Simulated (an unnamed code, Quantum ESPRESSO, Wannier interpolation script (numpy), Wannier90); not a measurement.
# NbW: spin Hall conductivity from Wannier functions, part 2 of 2

Wanted: a Wannier model of NbW with spin–orbit coupling and its spin Hall conductivity.

Quantum ESPRESSO and Wannier90; PBE, plane waves, spinors with spin–orbit coupling; Wannier interpolation.

So far. Step 2 (Self-consistent run): The run, held to time reversal, converged; its Fermi energy lies at 19.84 eV on this program's zero.

**7. Check of the interpolation**

Level of this step: PBE plane-wave DFT on spinors with spin-orbit coupling, PseudoDojo norm-conserving fully relativistic potentials; Wannier interpolation (Wannier90).

Before any sum the model is held against the path.

Input file w.win:

```
(the same file with)
geninterp = true
```

Started as:

```
> OMP_NUM_THREADS=1 postw90.x w > geninterp.out
```

Log:

```text
[excerpt: banners, tables of k-points and intermediate centres left out]
                                    SYSTEM
                                    ------
                              Lattice Vectors (Ang)
                    a_1     1.617429  -2.273627   0.000000
                    a_2     1.617429   2.273627   0.000000
                    a_3     0.000000   0.000000   4.598495
                   Unit Cell Volume:      33.82129  (Ang^3)
                        Reciprocal-Space Vectors (Ang^-1)
                    b_1     1.942337  -1.381754   0.000000
                    b_2     1.942337   1.381754  -0.000000
                    b_3    -0.000000   0.000000   1.366357
 *----------------------------------------------------------------------------*
 |   Site       Fractional Coordinate          Cartesian Coordinate (Ang)     |
 +----------------------------------------------------------------------------+
 | nb   1   0.00000   0.00000   0.00000   |    0.00000   0.00000   0.00000    |
 | w    1   0.50000   0.50000   0.50000   |    1.61743   0.00000   2.29925    |
 *----------------------------------------------------------------------------*
 *-------------------------------- POSTW90 -----------------------------------*
 |  Number of Wannier Functions               :                36             |
 |  Number of electrons per state             :                 1             |
 |  Scissor shift applied to conduction bands :             0.000             |
 |  Number of valence bands                   :       not defined             |
 |  Fermi energy (eV)                         :             0.000             |
 |  Output verbosity (1=low, 5=high)          :                 1             |
 |  Timing Level (1=low, 5=high)              :                 1             |
[... cut ...]
 *----------------------------------------------------------------------------*
 *------------------------Generic Band Interpolation--------------------------*
 |  Compute Properties at given k-points      :                 T             |
 |  Calculate band gradients                  :                 F             |
 |  Write data into a single file             :                 T             |
 *----------------------------------------------------------------------------*
 *---------------------------------- K-MESH ----------------------------------*
 +----------------------------------------------------------------------------+
 |                    Distance to Nearest-Neighbour Shells                    |
 |                    ------------------------------------                    |
 |          Shell             Distance (Ang^-1)          Multiplicity         |
 |          -----             -----------------          ------------         |
 +----------------------------------------------------------------------------+
 | The b-vectors are chosen automatically                                     |
 | The following shells are used:                       1,  2,  3             |
 +----------------------------------------------------------------------------+
 |                        Shell   # Nearest-Neighbours                        |
 |                        -----   --------------------                        |
 |                          1               2                                 |
 |                          2               4                                 |
 |                          3               2                                 |
 +----------------------------------------------------------------------------+
 | Completeness relation is fully satisfied [Eq. (B1), PRB 56, 12847 (1997)]  |
 +----------------------------------------------------------------------------+
 |                  b_k Vectors (Ang^-1) and Weights (Ang^2)                  |
 |                  ----------------------------------------                  |
 |            No.         b_k(x)      b_k(y)      b_k(z)        w_b           |
 |            ---        --------------------------------     --------        |
 +----------------------------------------------------------------------------+
 |                           b_k Directions (Ang^-1)                          |
 |                           -----------------------                          |
 |            No.           x           y           z                         |
 |            ---        --------------------------------                     |
 +----------------------------------------------------------------------------+
 Reading restart information from file w.chk :
 written on   at 01:21:01 ... done
 *---------------------------------------------------------------------------*
 |                      Generic Band Interpolation routines                  |
 *---------------------------------------------------------------------------*
 |                                All done.                                  |
 *---------------------------------------------------------------------------*
 *===========================================================================*
 *===========================================================================*
 All done: postw90 exiting
```

Wannier model against the run's bands. Electronic bands along the path, in eV, zero at the Fermi level; # counts the bands kept:

| point | #7 | #8 | #9 | #10 | #11 | #12 | #13 | #14 |
| --- | --- | --- | --- | --- | --- | --- | --- | --- |
| Γ | -0.21 | -0.21 | -0.16 | -0.16 | 0.12 | 0.12 | 1.71 | 1.71 |
| halfway | -1.28 | -1.27 | -0.74 | -0.74 | 0.36 | 0.38 | 1.46 | 1.46 |
| Y | -2.26 | -2.25 | 1.59 | 1.59 | 2.96 | 2.97 | 4.43 | 4.43 |
| halfway | -2.29 | -2.27 | 1.11 | 1.11 | 3.10 | 3.11 | 4.43 | 4.43 |
| C0 | -2.30 | -2.29 | 0.13 | 0.13 | 2.88 | 2.88 | 3.34 | 3.35 |
| halfway | -1.88 | -1.87 | -1.00 | -0.99 | -0.88 | -0.86 | 2.47 | 2.48 |
| Σ0 | -2.30 | -2.29 | 0.13 | 0.13 | 2.88 | 2.88 | 3.34 | 3.35 |
| halfway | -0.98 | -0.98 | -0.26 | -0.25 | -0.03 | -0.03 | 0.22 | 0.23 |
| Γ | -0.21 | -0.21 | -0.16 | -0.16 | 0.12 | 0.12 | 1.71 | 1.71 |
| halfway | -0.51 | -0.51 | -0.31 | -0.29 | 0.33 | 0.35 | 0.65 | 0.65 |
| Z | -1.00 | -1.00 | -0.90 | -0.84 | -0.57 | -0.52 | 2.15 | 2.16 |

The same for DFT:

```csv
point,#7,#8,#9,#10,#11,#12,#13,#14
Γ,-0.21,-0.21,-0.16,-0.16,0.12,0.12,1.71,1.71
Y,-2.25,-2.25,1.77,1.77,2.98,2.98,3.81,3.81
C0,-2.29,-2.29,0.10,0.10,2.69,2.69,3.10,3.10
Σ0,-2.29,-2.29,0.10,0.10,2.69,2.69,3.10,3.10
Γ,-0.21,-0.21,-0.16,-0.16,0.12,0.12,1.71,1.71
Z,-1.00,-1.00,-0.93,-0.93,-0.47,-0.47,2.11,2.11
```

Numbers from this step:

* miss along the path near the Fermi energy, r.m.s.: 0.0297 eV
* miss along the path near the Fermi energy, largest: 0.1377 eV

**8. Berry-phase sums**

The spin Berry curvature peaks sharply where spin–orbit coupling splits states near the Fermi energy, so the sum is repeated on finer meshes, and a temperature smooths the occupation step.

A script takes Wannier90's subspace and gauge as they are, with no iterations of its own, and reads the exact spin matrices. Pairs of states closer than 0.02 eV are damped in the spin and orbital sums (the key broadening serves the optics alone). Meshes are rounded to multiples of the Wannier mesh, and the results are averaged over the point group, which imposes its zeros and equalities. 

Input file berry.in:

```
seed = w
model = wannier90
reduce_mesh = true
fermi_energy = 19.83975
temperature = 100
threads = 4
electrons = 11
meshes = 25 25 15  50 50 30  80 80 48
outer_window = 12.05 60.29
frozen_window = 12.05 22.84
broadening = 0.2
```

Started as:

```
> python berry.py berry.in
```

Log:

```text
Wannier interpolation of Berry-phase quantities

 bands 74, functions 36, k-points 75 (5 5 3), neighbours 8
 states in the outer window: 68 to 72; frozen: 10 to 18
 subspace: Omega_I = 34.0138 A^2 [...]; least singular value of the projections 3.81e-02; [...]; share on the trial orbitals 0.9568
 total spread 40.3507 A^2
   n      centre (A)                     spread (A^2)
   1    0.0000   -0.7488   -0.6010     1.1052
   2   -0.8924    0.0000   -0.0001     1.1858
   3    0.0000    0.7496    0.6010     1.1074
   4    0.0000   -0.7486   -0.6007     1.1035
   5   -0.8922    0.0000   -0.0001     1.1875
   6    0.8926    0.0000    0.0001     1.1845
[...]
sums are averaged over 16 operations of the point group (8 with time reversal)
 Fermi level of the model for 11 electrons at 100 K: 19.8237 eV (-16 meV from the typed one)
 model ready after 9 s

 anomalous Hall conductivity at the Fermi level (S/cm)
   mesh            T = 0: yz          zx          xy    |  T: yz          zx          xy       seconds   points summed
   25   25   15          0.0         0.0         0.0  |         0.0         0.0         0.0       9.5      9375
   50   50   30          0.0         0.0         0.0  |         0.0         0.0         0.0      11.0     13950
   80   80   48          0.0         0.0         0.0  |         0.0         0.0         0.0      37.2     49275
 mesh 25 25 15: spin Hall z:xy x:yz y:zx    -642.9    -603.3    -699.9; orbital    4612.1    4854.6    4643.2; Nernst   0.000   0.000   0.000
 mesh 50 50 30: spin Hall z:xy x:yz y:zx    -610.5    -600.9    -688.4; orbital    4632.3    4859.5    4643.5; Nernst   0.000   0.000   0.000
 mesh 80 80 48: spin Hall z:xy x:yz y:zx    -601.6    -594.2    -676.8; orbital    4624.6    4852.0    4645.1; Nernst   0.000   0.000   0.000
 largest part removed by the averaging on the shifted mesh 25 25 15 (noise of model and mesh): ahc 25, shc 56, ohc 30

 at the Fermi level, T = 100 K: states below 10.999, density of states 1.112 /eV a cell
[...]
plasma energies xx yy zz (eV):    7.555    7.431    7.514
[...]
spin Hall conductivity ((hbar/e) S/cm); rows current, columns field
   x         0.0        0.0        0.0
             0.0        0.0     -594.2
             0.0      548.1        0.0
   y         0.0        0.0      862.8
             0.0        0.0        0.0
          -676.8        0.0        0.0
   z         0.0     -601.6        0.0
           732.3        0.0        0.0
             0.0        0.0        0.0
 orbital (atom-centred) Hall conductivity ((hbar/e) S/cm); rows current, columns field
   x         0.0        0.0        0.0
             0.0        0.0     4852.0
             0.0    -4703.0        0.0
   y         0.0        0.0    -4385.2
             0.0        0.0        0.0
          4645.1        0.0        0.0
   z         0.0     4624.6        0.0
         -4721.1        0.0        0.0
             0.0        0.0        0.0
[...]
done after 67 s
```

Run time: 67 s. Hardware: 4 threads; peak memory 0.45 GiB; 4.3 min of CPU time.

The model follows the run's bands within 1.5 eV of the Fermi energy to 30 meV r.m.s. and 138 meV at worst, inside the 50 and 400 meV that were set as limits.

On the meshes from coarse to fine the spin Hall component z:xy at 100 K reads -643, -610 and -602 (hbar/e) S/cm. The last step changes it by about 1 %, so at the Fermi energy the sum has settled for this model.

T = 100 K, mesh [80, 80, 48]. Spin Hall conductivity against shift of the Fermi energy, zero at the neutral filling; values in (hbar/e) S/cm:

| shift of the Fermi energy (eV) | z:xy | x:yz | y:zx |
| --- | --- | --- | --- |
| -1.50 | -815 | -254 | -354 |
| -1.40 | -1003 | -370 | -546 |
| -1.35 | -972 | -364 | -540 |
| -1.25 | -950 | -537 | -604 |
| -1.20 | -1030 | -619 | -775 |
| -1.10 | -1078 | -852 | -1237 |
| -1.00 | -453 | -683 | -648 |
| -0.95 | -220 | -558 | -264 |
| -0.85 | -94.8 | -564 | 26.1 |
| -0.75 | -262 | -569 | 69.2 |
| -0.70 | -312 | -564 | 108 |
| -0.60 | -445 | -606 | 54.9 |
| -0.55 | -491 | -572 | 49.2 |
| -0.45 | -396 | -238 | -22 |
| -0.35 | -329 | -83.7 | -108 |
| -0.30 | -329 | -122 | -176 |
| -0.20 | -475 | -298 | -371 |
| -0.10 | -440 | -536 | -606 |
| -0.05 | -497 | -566 | -628 |
| 0.00 | -602 | -594 | -677 |
| 0.05 | -679 | -604 | -742 |
| 0.10 | -737 | -646 | -808 |
| 0.20 | -758 | -662 | -885 |
| 0.30 | -655 | -601 | -865 |
| 0.35 | -547 | -536 | -789 |
| 0.45 | -502 | -347 | -550 |
| 0.55 | -492 | -207 | -439 |
| 0.60 | -527 | -346 | -527 |
| 0.70 | -554 | -371 | -560 |
| 0.75 | -561 | -358 | -626 |
| 0.85 | -508 | -356 | -694 |
| 0.95 | -465 | -387 | -754 |
| 1.00 | -437 | -372 | -749 |
| 1.10 | -383 | -381 | -738 |
| 1.20 | -295 | -369 | -642 |
| 1.25 | -191 | -346 | -611 |
| 1.35 | 65 | -236 | -583 |
| 1.40 | 191 | -183 | -536 |
| 1.50 | 168 | -184 | -506 |

Lorentzian half width 0.2 eV; sound only where both levels lie in the frozen window. Interband conductivity against photon energy:

| photon energy (eV) | Re xx (S/cm) | Re yy (S/cm) | Re zz (S/cm) |
| --- | --- | --- | --- |
| 0.0000 | 1565 | 1795 | 1995 |
| 0.2500 | 2052 | 2385 | 2750 |
| 0.5000 | 2837 | 3439 | 3711 |
| 0.7500 | 3489 | 4027 | 4116 |
| 1.0000 | 4050 | 4288 | 4225 |
| 1.2500 | 4630 | 4815 | 4493 |
| 1.5000 | 5449 | 5679 | 5194 |
| 1.7500 | 6078 | 6403 | 5805 |
| 2.0000 | 6511 | 6885 | 6401 |
| 2.2500 | 6983 | 7257 | 6973 |
| 2.5000 | 7503 | 7514 | 7314 |
| 2.7500 | 7880 | 7806 | 7439 |
| 3.0000 | 7968 | 8001 | 7301 |
| 3.2500 | 7727 | 7871 | 7139 |
| 3.5000 | 7592 | 7532 | 7147 |
| 3.7500 | 7760 | 7439 | 7393 |
| 4.0000 | 8392 | 7906 | 8105 |
| 4.2500 | 9730 | 9031 | 9333 |
| 4.5000 | 11384 | 10482 | 10858 |
| 4.7500 | 12983 | 12025 | 12328 |
| 5.0000 | 13682 | 13041 | 13522 |
| 5.2500 | 12720 | 12573 | 12642 |
| 5.5000 | 11191 | 11924 | 10957 |
| 5.7500 | 9363 | 10569 | 9140 |
| 6.0000 | 7599 | 8637 | 7483 |

**9. Spin Hall conductivity by postw90**

postw90 gives one component by its own formula, as a check of size and sign.

Input file w.win:

```
(the same file with)
berry = true
berry_task = shc
shc_method = qiao
berry_kmesh = 20 20 12
shc_alpha = 1
shc_beta = 2
shc_gamma = 3
kubo_adpt_smr = false
kubo_smr_fixed_en_width = 0.1
fermi_energy_min = 18.8398
fermi_energy_max = 20.8398
fermi_energy_step = 0.1
```

Started as:

```
> OMP_NUM_THREADS=1 mpirun -n 4 postw90.x w > shc.out
```

Log:

```text
[excerpt: banners, tables of k-points and intermediate centres left out]
                                    SYSTEM
                                    ------
                              Lattice Vectors (Ang)
                    a_1     1.617429  -2.273627   0.000000
                    a_2     1.617429   2.273627   0.000000
                    a_3     0.000000   0.000000   4.598495
                   Unit Cell Volume:      33.82129  (Ang^3)
                        Reciprocal-Space Vectors (Ang^-1)
                    b_1     1.942337  -1.381754   0.000000
                    b_2     1.942337   1.381754  -0.000000
                    b_3    -0.000000   0.000000   1.366357
 *----------------------------------------------------------------------------*
 |   Site       Fractional Coordinate          Cartesian Coordinate (Ang)     |
 +----------------------------------------------------------------------------+
 | nb   1   0.00000   0.00000   0.00000   |    0.00000   0.00000   0.00000    |
 | w    1   0.50000   0.50000   0.50000   |    1.61743   0.00000   2.29925    |
 *----------------------------------------------------------------------------*
 *-------------------------------- POSTW90 -----------------------------------*
 |  Number of Wannier Functions               :                36             |
 |  Number of electrons per state             :                 1             |
 |  Scissor shift applied to conduction bands :             0.000             |
 |  Number of valence bands                   :       not defined             |
 |  Fermi energy     :      21 steps from   18.840 to   20.840 eV             |
 |  Output verbosity (1=low, 5=high)          :                 1             |
 |  Timing Level (1=low, 5=high)              :                 1             |
[... cut ...]
 +----------------------------------------------------------------------------+
 | Completeness relation is fully satisfied [Eq. (B1), PRB 56, 12847 (1997)]  |
 +----------------------------------------------------------------------------+
 |                  b_k Vectors (Ang^-1) and Weights (Ang^2)                  |
 |                  ----------------------------------------                  |
 |            No.         b_k(x)      b_k(y)      b_k(z)        w_b           |
 |            ---        --------------------------------     --------        |
 +----------------------------------------------------------------------------+
 |                           b_k Directions (Ang^-1)                          |
 |                           -----------------------                          |
 |            No.           x           y           z                         |
 |            ---        --------------------------------                     |
 +----------------------------------------------------------------------------+
 Reading restart information from file w.chk :
 written on   at 01:21:01 ... done
 Reading overlaps from w.mmn in get_AA_R
 Reading spin matrices from w.spn in get_SS_R : Created
 Reading spin matrices from w.spn in get_SHC_R : Created
 Reading overlaps from w.mmn in get_SHC_R
 Properties calculated in module  b e r r y
   * Spin Hall Conductivity
     Qiao's SHC (Phys.Rev.B 98.214402)
     Fermi energy scan
 Calculation started
   k-points       wall      diff
 Interpolation grid: 20 20 12
 Using fixed smearing
       fixed smearing width    0.100 eV
 Output data files related to Spin Hall conductivity:
   * w-shc-fermiscan.dat
 All done: postw90 exiting
```

T = 0 K, mesh [20, 20, 12]. Table of spin Hall conductivity, z:xy by shift of the Fermi energy, zero at the Fermi energy typed for the model:

```csv
shift of the Fermi energy (eV),"spin Hall conductivity, z:xy ((hbar/e) S/cm)"
-1.000,-373
-0.900,-107
-0.800,-214
-0.700,-332
-0.600,-631
-0.500,-559
-0.400,-531
-0.300,-475
-0.200,-493
-0.100,-534
0.000,-583
0.100,-663
0.200,-688
0.300,-565
0.400,-511
0.500,-526
0.600,-551
0.700,-522
0.800,-522
0.900,-427
1.000,-385
```

The scan is centred on the Fermi energy typed for the model. At zero temperature and on this coarse mesh it is a rough check: at zero shift it gives -583, and the dense sum at 100 K gave -602 for this component. The two also damp close pairs of states differently (0.1 and 0.02 eV), which matters where spin–orbit splittings are that small.

**10. By hand**

The volume an atom is 16.91 Å³, and its cube root, d = 2.57 Å, serves as a length scale. One conductance quantum over that length gives (e²/h)/d = 3.874×10⁻⁵ S / 2.57×10⁻⁸ cm = 1507 S/cm. The computed -602 (ħ/e) × S/cm is -0.40 of that. For a sample with a resistivity of 50 μΩ cm (σ = 2×10⁴ S/cm, a value assumed for the example) the spin Hall angle, θ = (2e/ħ) σ_s/σ, would be 2 × -602/20000 = -6.0 %; authors who leave out the factor 2 quote half of that.

**11. Results**

```yaml
spin_hall_conductivity_z_xy_spin_current_field_at_100_k: -602 (hbar/e) S/cm
wannier_functions: 36, miss along the path 30 meV r.m.s. near the Fermi energy
```

In words: The spin Hall conductivity z:xy is -602 (hbar/e) S/cm, a sizeable value. Within ±1.0 eV this spin Hall component is largest in size, about -762, with the Fermi energy shifted by 0.15 eV; away from zero shift the mesh wasn't checked. Along the transition series the intrinsic spin Hall conductivity tends to be negative up to about seven s and d electrons an atom and positive beyond, following the sign of L·S. This crystal has 5.5, and its sign follows the trend. Only the intrinsic part is computed; wherever there are carriers, scattering adds side-jump and skew parts of either sign. The cell comes from a database of computed structures and need not be a phase that has been made.

[Logs and program files are shortened in this print: banners, set-up blocks, solver, clock and traceback lines can be left out without a mark of their own.]

[Logs are printed without paths, hosts, clocks, repeated set-up lines and the standing remarks that a program may print on its own settings, such as how far it seeks lower states.]

[Hosts, paths, dates, database ids (printed as entryN), source tags and the programs' standing remarks are cut or masked in the printed files.]

[Where a cell is said to come from a database of computed structures, the database is the Materials Project.]

[Lattice constants of own cells that a recipe calls measured were typed without a cited source.]

[This study's Quantum ESPRESSO runs used version 7.5.]
